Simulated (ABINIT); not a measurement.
**A GW chain in ABINIT: AlP (P6_3mc)**

Aim: the G0W0 gap of AlP (P6_3mc) on LDA, step by step.

Calculated with ABINIT 10.8.3; LDA and many-body steps on it, plane waves.

Report form: the programs' logs are mostly left out.

## 1. Set-up

It takes space group P6_3mc (No. 186, hexagonal). Conventional cell: a = 3.863 Å, b = 3.863 Å, c = 6.341 Å, α = 90.00°, β = 90.00°, γ = 120.00°. Nearest to Al lie 4 P at 2.37 to 2.38 Å. Nearest to P lie 4 Al at 2.37 to 2.38 Å. Farther neighbours are not listed.

The cell and positions are those that the Materials Project relaxed with its own functionals (PBE, PBE+U or r2SCAN), kept fixed. This is not the form that AlP usually takes at ambient conditions.

## 2. Ground state

This step: ABINIT 10.8.3; DFT, LDA, plane waves, norm-conserving pseudopotentials.

The ground-state density comes first.

Contents of run.abi:

```
acell 3*1.0 Angstrom
rprim 
  3.863482788917 0.000000000021 0.000000000000
  -1.931741394477 3.345874242275 0.000000000000
  0.000000000000 0.000000000000 6.341443150000
ntypat 2
znucl 13 15
natom 4
typat 1 1 2 2
xred 
  0.333333333333 0.666666666667 0.000069000000
  0.666666666667 0.333333333333 0.500069000000
  0.333333333333 0.666666666667 0.374931000000
  0.666666666667 0.333333333333 0.874931000000
pp_dirpath "pseudos"
pseudos "Al.upf, P.upf"
ecut 18
ngkpt 6 6 4
nshiftk 1
shiftk 0 0 0
kptopt 1
chksymbreak 0
nband 14
occopt 1
tolvrs 1e-10
nstep 60
prtwf 0
optforces 0
optstress 0
indata_prefix "in"
outdata_prefix "out"
tmpdata_prefix "tmp"
```

Run with:

```sh
> OMP_NUM_THREADS=1 mpirun -n 4 abinit run.abi > log
```

It took 8.2 s on 4 MPI ranks of Arm Neoverse V1, shared host; peak memory 0.27 GiB.

This step gave:

```yaml
total_energy: -509.4793 eV
gap: 1.808 eV
k_of_the_valence_top: 0, 0, 0
k_of_the_conduction_bottom: 0.5, 0, 0
least_direct_gap: 2.257 eV
```

The gap is indirect, with the least direct gap 0.45 eV higher.

## 3. Bands along the symmetry lines

The cheap functional maps the bands first; the places of the edges decide which points the dearer methods must see.

Contents of run.abi:

```
acell 3*1.0 Angstrom
rprim 
  3.863482788917 0.000000000021 0.000000000000
  -1.931741394477 3.345874242275 0.000000000000
  0.000000000000 0.000000000000 6.341443150000
ntypat 2
znucl 13 15
natom 4
typat 1 1 2 2
xred 
  0.333333333333 0.666666666667 0.000069000000
  0.666666666667 0.333333333333 0.500069000000
  0.333333333333 0.666666666667 0.374931000000
  0.666666666667 0.333333333333 0.874931000000
pp_dirpath "pseudos"
pseudos "Al.upf, P.upf"
ecut 18
iscf -2
irdden 1
kptopt 0
nkpt 75
kpt 
  0.00000000 0.00000000 0.00000000
  0.06250000 0.00000000 0.00000000
  0.12500000 0.00000000 0.00000000
  0.18750000 0.00000000 0.00000000
  0.25000000 0.00000000 0.00000000
  0.31250000 0.00000000 0.00000000
  0.37500000 0.00000000 0.00000000
  0.43750000 0.00000000 0.00000000
  0.50000000 0.00000000 0.00000000
  0.47916667 0.04166667 0.00000000
  0.45833333 0.08333333 0.00000000
  0.43750000 0.12500000 0.00000000
  0.41666666 0.16666666 0.00000000
  0.39583333 0.20833333 0.00000000
  0.37500000 0.25000000 0.00000000
  0.35416666 0.29166666 0.00000000
  0.33333333 0.33333333 0.00000000
  0.29166666 0.29166666 0.00000000
  0.25000000 0.25000000 0.00000000
  0.20833333 0.20833333 0.00000000
  0.16666666 0.16666666 0.00000000
  0.12500000 0.12500000 0.00000000
  0.08333333 0.08333333 0.00000000
  0.04166667 0.04166667 0.00000000
  0.00000000 0.00000000 0.00000000
  0.00000000 0.00000000 0.06250000
  0.00000000 0.00000000 0.12500000
  0.00000000 0.00000000 0.18750000
  0.00000000 0.00000000 0.25000000
  0.00000000 0.00000000 0.31250000
  0.00000000 0.00000000 0.37500000
  0.00000000 0.00000000 0.43750000
  0.00000000 0.00000000 0.50000000
  0.06250000 0.00000000 0.50000000
  0.12500000 0.00000000 0.50000000
  0.18750000 0.00000000 0.50000000
  0.25000000 0.00000000 0.50000000
  0.31250000 0.00000000 0.50000000
  0.37500000 0.00000000 0.50000000
  0.43750000 0.00000000 0.50000000
  0.50000000 0.00000000 0.50000000
  0.47916667 0.04166667 0.50000000
  0.45833333 0.08333333 0.50000000
  0.43750000 0.12500000 0.50000000
  0.41666666 0.16666666 0.50000000
  0.39583333 0.20833333 0.50000000
  0.37500000 0.25000000 0.50000000
  0.35416666 0.29166666 0.50000000
  0.33333333 0.33333333 0.50000000
  0.29166666 0.29166666 0.50000000
  0.25000000 0.25000000 0.50000000
  0.20833333 0.20833333 0.50000000
  0.16666666 0.16666666 0.50000000
  0.12500000 0.12500000 0.50000000
  0.08333333 0.08333333 0.50000000
  0.04166667 0.04166667 0.50000000
  0.00000000 0.00000000 0.50000000
  0.50000000 0.00000000 0.50000000
  0.50000000 0.00000000 0.43750000
  0.50000000 0.00000000 0.37500000
  0.50000000 0.00000000 0.31250000
  0.50000000 0.00000000 0.25000000
  0.50000000 0.00000000 0.18750000
  0.50000000 0.00000000 0.12500000
  0.50000000 0.00000000 0.06250000
  0.50000000 -0.00000000 0.00000000
  0.33333333 0.33333333 0.50000000
  0.33333333 0.33333333 0.43750000
  0.33333333 0.33333333 0.37500000
  0.33333333 0.33333333 0.31250000
  0.33333333 0.33333333 0.25000000
  0.33333333 0.33333333 0.18750000
  0.33333333 0.33333333 0.12500000
  0.33333333 0.33333333 0.06250000
  0.33333333 0.33333333 0.00000000
istwfk *1
nband 15
nbdbuf 2
tolwfr 1e-08
nstep 40
prtwf 0
prtvol 0
indata_prefix "in"
outdata_prefix "out"
tmpdata_prefix "tmp"
```

Elapsed: 12 s, on 4 MPI ranks; peak memory 0.27 GiB; 48 s of CPU time.

Numbers from this step:

* gap: 1.808 eV
* k of the valence top: 0, 0, 0
* k of the conduction bottom: 0.5, 0, 0
* least direct gap: 2.257 eV

The gap is 1.808 eV, as in the run before at this level.

Electronic bands along the path, in eV, zero at the top of the highest filled band; v1 is the highest filled band, c1 the lowest empty one:

| point | v4 | v3 | v2 | v1 | c1 | c2 | c3 | c4 |
| --- | --- | --- | --- | --- | --- | --- | --- | --- |
| Γ | -0.93 | -0.12 | 0.00 | 0.00 | 2.26 | 3.05 | 4.15 | 4.15 |
| halfway | -2.50 | -1.69 | -0.74 | -0.45 | 2.52 | 3.97 | 4.36 | 4.91 |
| M | -3.54 | -2.20 | -2.07 | -0.86 | 1.81 | 3.27 | 3.87 | 4.65 |
| halfway | -3.55 | -2.95 | -2.16 | -1.75 | 2.66 | 3.43 | 5.02 | 5.29 |
| K | -4.15 | -2.62 | -2.62 | -2.46 | 2.10 | 6.01 | 6.01 | 6.06 |
| halfway | -3.04 | -2.15 | -1.00 | -0.89 | 3.61 | 3.92 | 4.49 | 4.58 |
| Γ | -0.93 | -0.12 | 0.00 | 0.00 | 2.26 | 3.05 | 4.15 | 4.15 |
| halfway | -0.82 | -0.82 | -0.16 | -0.16 | 2.47 | 3.73 | 4.26 | 4.26 |
| A | -0.51 | -0.51 | -0.51 | -0.51 | 3.08 | 3.08 | 4.67 | 4.67 |
| halfway | -1.97 | -1.97 | -1.17 | -1.17 | 2.91 | 2.91 | 4.68 | 4.68 |
| L | -1.67 | -1.67 | -1.64 | -1.64 | 2.17 | 2.17 | 3.18 | 3.18 |
| halfway | -2.76 | -2.76 | -1.36 | -1.36 | 2.75 | 2.75 | 4.18 | 4.18 |
| H | -3.49 | -3.49 | -1.24 | -1.24 | 2.99 | 2.99 | 4.60 | 4.60 |
| halfway | -1.97 | -1.97 | -1.68 | -1.68 | 3.55 | 3.55 | 4.82 | 4.82 |
| A | -0.51 | -0.51 | -0.51 | -0.51 | 3.08 | 3.08 | 4.67 | 4.67 |
| jump to L | -1.67 | -1.67 | -1.64 | -1.64 | 2.17 | 2.17 | 3.18 | 3.18 |
| halfway | -2.85 | -2.05 | -1.55 | -1.13 | 2.02 | 2.19 | 3.98 | 4.58 |
| M | -3.54 | -2.20 | -2.07 | -0.86 | 1.81 | 3.27 | 3.87 | 4.65 |
| jump to H | -3.49 | -3.49 | -1.24 | -1.24 | 2.99 | 2.99 | 4.60 | 4.60 |
| halfway | -3.97 | -2.83 | -1.94 | -1.94 | 2.86 | 4.12 | 4.12 | 5.95 |
| K | -4.15 | -2.62 | -2.62 | -2.46 | 2.10 | 6.01 | 6.01 | 6.06 |

## 4. Empty states on the mesh, 3×3×2 mesh, 63 bands

The sums over transitions need many empty states on a uniform mesh; this step solves for them.

Contents of run.abi:

```
acell 3*1.0 Angstrom
rprim 
  3.863482788917 0.000000000021 0.000000000000
  -1.931741394477 3.345874242275 0.000000000000
  0.000000000000 0.000000000000 6.341443150000
ntypat 2
znucl 13 15
natom 4
typat 1 1 2 2
xred 
  0.333333333333 0.666666666667 0.000069000000
  0.666666666667 0.333333333333 0.500069000000
  0.333333333333 0.666666666667 0.374931000000
  0.666666666667 0.333333333333 0.874931000000
pp_dirpath "pseudos"
pseudos "Al.upf, P.upf"
ecut 18
ngkpt 3 3 2
nshiftk 1
shiftk 0 0 0
kptopt 1
chksymbreak 0
irdden 1
istwfk *1
nband 63
prtvol 0
optdriver 6
gwr_task "HDIAGO"
paral_kgb 0
occopt 1
indata_prefix "in"
outdata_prefix "out"
tmpdata_prefix "tmp"
```

Elapsed: 18 s, on 4 MPI ranks; peak memory 1.1 GiB.

This step gave:

```
gap                                                           : 2.102 eV
k of the valence top                                          : 0, 0, 0
k of the conduction bottom                                    : 0.3333, 0.3333, 0
least direct gap                                              : 2.257 eV
k points computed                                             : 6
lowest point of the top converged band, above the valence top : 30.69 eV
```

On this mesh the gap is 2.102 eV. The earlier step found 1.808 eV, so this mesh misses an edge.

## 5. Screening, 3×3×2 mesh, 55 bands, screening to 87.1 eV

The RPA dielectric matrix is built and inverted for each q.

This step: RPA screening on LDA, plane waves, norm-conserving pseudopotentials.

Edit run.abi of step 4 so:

```diff
@@ -22,10 +22,11 @@
 chksymbreak 0
-irdden 1
 istwfk *1
-nband 63
-prtvol 0
-optdriver 6
-gwr_task "HDIAGO"
-paral_kgb 0
 occopt 1
+irdwfk 1
+optdriver 3
+nband 55
+ecuteps 3.2
+inclvkb 2
+awtr 1
+symchi 1
 indata_prefix "in"
```

Run time: 4 s. Hardware: 4 MPI ranks; peak memory 0.35 GiB.

Numbers from this step:

```
ε∞ with local fields, on this mesh, along the program's q direction : 11.86
the same without local fields                                       : 13.58
plasma frequency                                                    : 16.41 eV
plane waves in the screening matrix                                 : 135
```

Local fields lower ε∞ by 13 %. On a Γ-centred mesh this coarse the value itself is usually too large, while a short band sum pulls it down.

## 6. Self-energy, 3×3×2 mesh, 55 bands, screening to 87.1 eV

The self-energy is evaluated for the states that the input lists, and the levels follow from it, in one-shot runs by the linearised quasiparticle equation.

This step: G0W0 on LDA, plane waves, norm-conserving pseudopotentials.

Edit run.abi of step 5 so:

```diff
@@ -25,8 +25,17 @@
 irdwfk 1
-optdriver 3
+optdriver 4
 nband 55
+gwcalctyp 0
+ecutsigx 18
+symsigma 1
+nkptgw 2
+kptgw 
+  0.0000000000 0.0000000000 0.0000000000
+  0.3333333333 0.3333333333 0.0000000000
+bdgw 
+  7 10
+  6 11
 ecuteps 3.2
-inclvkb 2
-awtr 1
-symchi 1
+irdscr 1
+ppmodel 1
 indata_prefix "in"
```

Wall time 3.3 s (4 MPI ranks); peak memory 0.34 GiB.

Numbers from this step:

```yaml
g0w0_gap_on_the_points_computed: 2.849 eV
starting_gap_on_the_mesh: 2.102 eV
k_of_the_valence_top: 0, 0, 0
k_of_the_conduction_bottom: 0.3333, 0.3333, 0
z_at_the_valence_top: 0.772
z_at_the_conduction_bottom: 0.8
least_direct_g0w0_gap_on_the_computed_points: 3.154 eV
```

The gap on the mesh goes from 2.10 eV to 2.85 eV, a correction of +0.75 eV. The start differs from the 1.81 eV found before because the two sample other k points.

Limits: finite bands, cutoff and mesh; coarse k mesh. v1 is the top filled band, c1 the lowest empty one. Levels before and after the correction, in eV, zero at the valence-band top of each column:

|  | conduction bottom | valence top |
| --- | --- | --- |
| Kohn-Sham | 2.10 | 0.00 |
| G0W0 | 2.85 | 0.00 |

|  | level | energy (eV) |
| --- | --- | --- |
| Kohn-Sham | Γ v2-v1 | 0.000 |
| Kohn-Sham | Γ c1 | 2.257 |
| Kohn-Sham | Γ c2 | 3.048 |
| Kohn-Sham | (0.333 0.333 0) v3-v2 | -2.624 |
| Kohn-Sham | (0.333 0.333 0) v1 | -2.458 |
| Kohn-Sham | (0.333 0.333 0) c1 | 2.102 |
| Kohn-Sham | (0.333 0.333 0) c2-c3 | 6.008 |
| G0W0 | Γ v2-v1 | 0.000 |
| G0W0 | Γ c1 | 3.154 |
| G0W0 | Γ c2 | 3.946 |
| G0W0 | (0.333 0.333 0) v3-v2 | -2.710 |
| G0W0 | (0.333 0.333 0) v1 | -2.581 |
| G0W0 | (0.333 0.333 0) c1 | 2.849 |
| G0W0 | (0.333 0.333 0) c2-c3 | 7.014 |

## 7. Where the time went

Times are wall times on 4 MPI ranks of Arm Neoverse V1, shared host, good to a factor of about two.

| step | time | share | memory (GiB) |
| --- | --- | --- | --- |
| ground state | 8.2 s | 18 % | 0.27 |
| bands along the symmetry lines | 12 s | 27 % | 0.27 |
| empty states on the mesh | 18 s | 39 % | 1.1 |
| screening | 4 s | 9 % | 0.35 |
| self-energy | 3.3 s | 7 % | 0.34 |

## 8. What came out

| Item | Value |
| --- | --- |
| LDA gap | 1.81 eV, indirect |
| G0W0 gap on the mesh | 2.85 eV |
| G0W0 gap over the zone (rigid shift) | 2.55 eV |
| GW settings | 3×3×2 mesh, 55 bands, screening to 87.1 eV, Godby-Needs plasmon pole |
| known limits | not at the basis limit; coarse k mesh |

**Reading.** G0W0 moves the gap on the mesh from 2.10 eV to 2.85 eV (+0.75 eV), with Z of 0.77 and 0.80 at the edges. The mesh misses the band edges by 0.29 eV in all; a rigid shift gives 2.55 eV for the zone. Local fields lower the RPA ε∞ on this mesh from 13.58 to 11.86; a Γ-centred mesh this coarse tends to raise both, most where the direct gap is narrow, while a short band sum lowers them. Only 2 of the mesh's irreducible points were corrected, so a valley elsewhere could overtake. Bands and cutoff are finite, so the gap is not at the basis limit. The miss can reach some tenths of an eV and take either sign; the mesh is an error of its own. In the G0W0 run levels were corrected at 2 k points alone, so a gap called «on the mesh» is the least over those, and an edge elsewhere would be missed. A denser mesh or path gives a starting gap of 1.81 eV: the GW mesh misses a band edge, so its gaps are not the fundamental one. The 3×3×2 mesh is coarse for this cell, which bears on the long-range parts of exchange and screening.

[Paths, hosts, dates, memory and timing lines, banners, echoed tables and standing remarks are left out of the program output.]

[Logs are printed without paths, hosts, clocks, repeated set-up lines and the standing remarks that a program may print on its own settings, such as how far it seeks lower states.]

[Runs of the session that timed out or met a known fault of the program may be left out.]

[Hosts, paths, dates, database ids (printed as entryN), source tags and the programs' standing remarks are cut or masked in the printed files.]

[G0W0 gaps are taken among the corrected bands and points alone; a level outside them can change the order at an edge.]

[Where the unnamed code stands beside ABINIT at settings called matched, ABINIT's density can come from a denser mesh and the files from another edition; pairs whose starting gaps differed by over 0.03 eV were left out, so agreement reads better than it is.]
